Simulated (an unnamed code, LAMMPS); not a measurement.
## Aqueous Na+ and H2PO4-, 3.3 mol of salt per kg of water on Al(110) at 280 K (107 atoms): a reference run and its variants

The cell holds 107 atoms: 48 Al, 21 O, 1 P, 36 H and 1 Na. Its edges and angles: a = 12.150 Å, b = 11.455 Å, c = 19.619 Å, α = 90.0°, β = 90.0°, γ = 90.0°. It derives from Al (Al(110), 4 layers of 3 x 4 atoms, a = 4.05 A). 17 H2O, 1 Na+, 1 H2PO4- placed at random, at 1.26 g/cm³, on a fixed slab of Al(110), 4 layers of 3 x 4 atoms, a = 4.05 Å, under 10 Å of vacuum; overlaps pushed apart, then 10 ps at 420 K with 12-6 metals of Heinz, Vaia, Farmer and Naik (J. Phys. Chem. C 112, 17281 (2008)); Joung-Cheatham ions (J. Phys. Chem. B 112, 9020 (2008)); MMFF94 bonds, angles, torsions, charges and radii (Halgren, J. Comput. Chem. 17, 490 (1996)) in harmonic and 12-6 forms; SPC/E water (Berendsen, Grigera and Straatsma, J. Phys. Chem. 91, 6269 (1987)). Snapshot after 20 ps at 280 K and fixed volume. Regions: solid, 48 atoms (48 Al); liquid, 59 atoms (21 O, 1 P, 36 H and 1 Na). Vacuum lies along c.

Geometry: as built.

Reference run: Kohn-Sham DFT, PBE+D3(BJ), PAW (set soft_2), plane waves (unnamed code), cutoff 420 eV, Γ point, gaussian smearing of 0.05 eV.

| Item | Value |
| --- | --- |
| r.m.s. force component | 0.4753 eV/Å |
| spacing of highest filled and lowest empty level | 0.0366 eV |
| SCF cycles | 18 |
| time | 37 s on 4 threads of Arm Neoverse V2, shared host |

Variants, in no order:
A. support functions medium, spacing 0.375 Å
B. support functions low
C. support functions medium, spacing 0.45 Å

**Question.** Rank the variants by how far their forces lie from the reference's, least first.

B, A, C.

```
                                     variant  Δ force, r.m.s. (meV/Å)  share of r.m.s. force (%)
                    B. support functions low                     9.04                       1.90
A. support functions medium, spacing 0.375 Å                      221                       46.5
 C. support functions medium, spacing 0.45 Å                     1130                        238
```

[Logs are printed without paths, hosts, clocks, repeated set-up lines and the standing remarks that a program may print on its own settings, such as how far it seeks lower states.]

[Hosts, paths, dates, database ids (printed as entryN), source tags and the programs' standing remarks are cut or masked in the printed files.]

[The MMFF94 radii named for the starting cell were scaled by 0.96; in molecules described by MMFF94, hydrogen bound to N, O or S took a small fixed 12-6 site in their place.]
